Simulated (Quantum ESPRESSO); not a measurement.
# FeI2: energy over the lowest, no spin polarisation against volume, fitted and tested on a withheld row

The database entry behind the starting cell has ideal inner coordinates that were not refined, so it need not match the best structure at ambient conditions.

System: FeI2, 1 Fe and 2 I in the cell, space group P-3m1. From the study “FeI2: magnetism against volume”.

Method: PBE; plane waves with GBRV 1.5 PBE potentials (Quantum ESPRESSO 7.5). Settings shared by all rows: cutoff 544.23 eV, 6×6×6 k-mesh, fermi-dirac occupations, smearing width 0.136 eV. Only a parallel start was run beside the spinless one, so opposed or spiral orders, which may lie lower, are not probed.

Computed values, one withheld:

```
volume (factor)  energy over the lowest, no spin polarisation (meV an atom)
            0.8                                                       283.5
           0.86                                                       297.2
           0.92                                                       343.6
           0.96                                                       386.4
              1                                                       435.3
           1.05                                                       502.8
            1.1                                                           ?
           1.16                                                       663.5
```

Q: What energy over the lowest, no spin polarisation should the row at volume = 1.1 factor hold? Fit a suitable law to the other rows.

**Law.** Energy against volume follows the Birch–Murnaghan form, which is a polynomial in the Eulerian strain: third order, a cubic in t = (V/1)^(−2/3) − 1. In symbols, E = c0 + c1 t + c2 t² + c3 t³, with energy over the lowest, no spin polarisation in meV an atom.

**Fit.** Least squares on 7 rows gives c0 = 435.368, c1 = -1934.56, c2 = 5534.14 and c3 = 3885.91.

```
volume (factor)          t  computed     fit  computed − fit
            0.8     0.1604     283.5  283.48            0.02
           0.86    0.10578     297.2  297.26           -0.06
           0.92   0.057162     343.6  343.59            0.01
           0.96   0.027588     386.4  386.29            0.11
              1          0     435.3  435.37           -0.07
           1.05  -0.032003     502.8  502.82           -0.02
           1.16  -0.094209     663.5  663.49            0.01
```

The slope vanishes at t = 0.1508, so the minimum lies at V = 1 × (1 + t)^(−3/2) = 0.81. That is the minimum of this magnetic state alone.

Shape and fractional positions are held, so this modulus can lie above that of a cell free to relax.

**Prediction.** At volume = 1.1 factor, t = -0.061564, so the law predicts 574.53 meV an atom. The computed value is 574.5 meV an atom, within one unit of its last digit of the prediction. The row lies between fitted rows, so this is an interpolation. The miss is of the size of the rounding of the printed values.

Wall times in the study that this comes from, which may hold more runs than are used here (Quantum ESPRESSO's pw.x, SCF, FeI2, 3 atoms, k-mesh 6×6×6, cutoff 544.2 eV), all on 2 MPI ranks of Arm Neoverse V1, shared host:

| level | runs | wall time |
| --- | --- | --- |
| PBE, spin-polarised | 8 | 57 s to 1.9 min each |
| PBE | 8 | 26 to 44 s each |

[Logs and program files are shortened in this print: banners, set-up blocks, solver, clock and traceback lines can be left out without a mark of their own.]

[Logs are printed without paths, hosts, clocks, repeated set-up lines and the standing remarks that a program may print on its own settings, such as how far it seeks lower states.]

[Hosts, paths, dates, database ids (printed as entryN), source tags and the programs' standing remarks are cut or masked in the printed files.]

[Where a cell is said to come from a database of computed structures, the database is the Materials Project.]
